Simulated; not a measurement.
## Mg (P6_3/mmc, 2 atoms in the cell): energy less the reference against strain, fitted and tested on a withheld row

System: Mg (P6_3/mmc, 2 atoms in the cell), 2 Mg in the cell. From the study “Mg (P6_3/mmc, 2 atoms in the cell) under uniaxial strain along c”.

Method: DFT LDA, scalar-relativistic, plane waves, PAW; PAW set soft_1. Settings shared by all rows: cutoff 420 eV, 15×15×8 k-mesh. The PAW files were made for PBE; the program adapts parts of them to the functional of the run, but their partial waves stay those of PBE, an approximation that was not tested in this session. Only the zone centre was solved, so an instability at another wavevector cannot show here.

Stress is positive in compression; energies are extrapolated to zero smearing, and E0 is that at rest; the edges not held and the atoms are relaxed in each cell; all runs use 15×15×8 k points and Methfessel-Paxton smearing of 0.2 eV.

Results; the value marked ? is withheld:

| strain (%) | energy less the reference (meV/atom) |
| --- | --- |
| -4 | 9.189 |
| -3 | 4.942 |
| -2 | 2.046 |
| -1 | 0.501 |
| 0 | 0.000 |
| 1 | 0.402 |
| 2 | 1.671 |
| 3 | 3.680 |
| 4 | ? |

**Question.** Fit the rows given and predict the energy less the reference at strain = 4 %.

**Law.** Counted from rest, the energy starts with the square of the strain, and a cubic term holds the first anharmonic part. In symbols, E = c2 x² + c3 x³, x in %, with energy less the reference in meV/atom.

**Fit.** Least squares on 7 rows gives c2 = 0.47752 and c3 = -0.023977.

| strain (%) | computed | fit | computed − fit |
| --- | --- | --- | --- |
| -4 | 9.189 | 9.1748 | 0.0142 |
| -3 | 4.942 | 4.9451 | -0.0031 |
| -2 | 2.046 | 2.1019 | -0.0559 |
| -1 | 0.501 | 0.5015 | -0.0005 |
| 1 | 0.402 | 0.4535 | -0.0515 |
| 2 | 1.671 | 1.7183 | -0.0473 |
| 3 | 3.680 | 3.6503 | 0.0297 |

The cubic term is negative, so stretching costs less than compression of the same size.

**Prediction.** At strain = 4 % the law predicts 6.1058 meV/atom. The computed value is 6.256 meV/atom, 0.1502 above the prediction. The row lies beyond the fitted rows, so this is an extrapolation. The miss is 4.2 times the rms residual of the fit, 0.0361.

So the prediction fails: the law follows the fitted rows but not this one.

Measured cost of this study's runs, whether or not they are used above (LDA, Mg, 2 atoms, k-mesh 15×15×8, cutoff 420 eV), all on 4 threads of Intel Xeon at 2.50GHz (Skylake/Cascade Lake), shared host:

| run | runs | wall time |
| --- | --- | --- |
| cell relaxation | 10 | 8.4 to 19 s each |
| DFPT phonons | 9 | 21 to 23 s each |

[Hosts, paths, dates, database ids (printed as entryN), source tags and the programs' standing remarks are cut or masked in the printed files.]
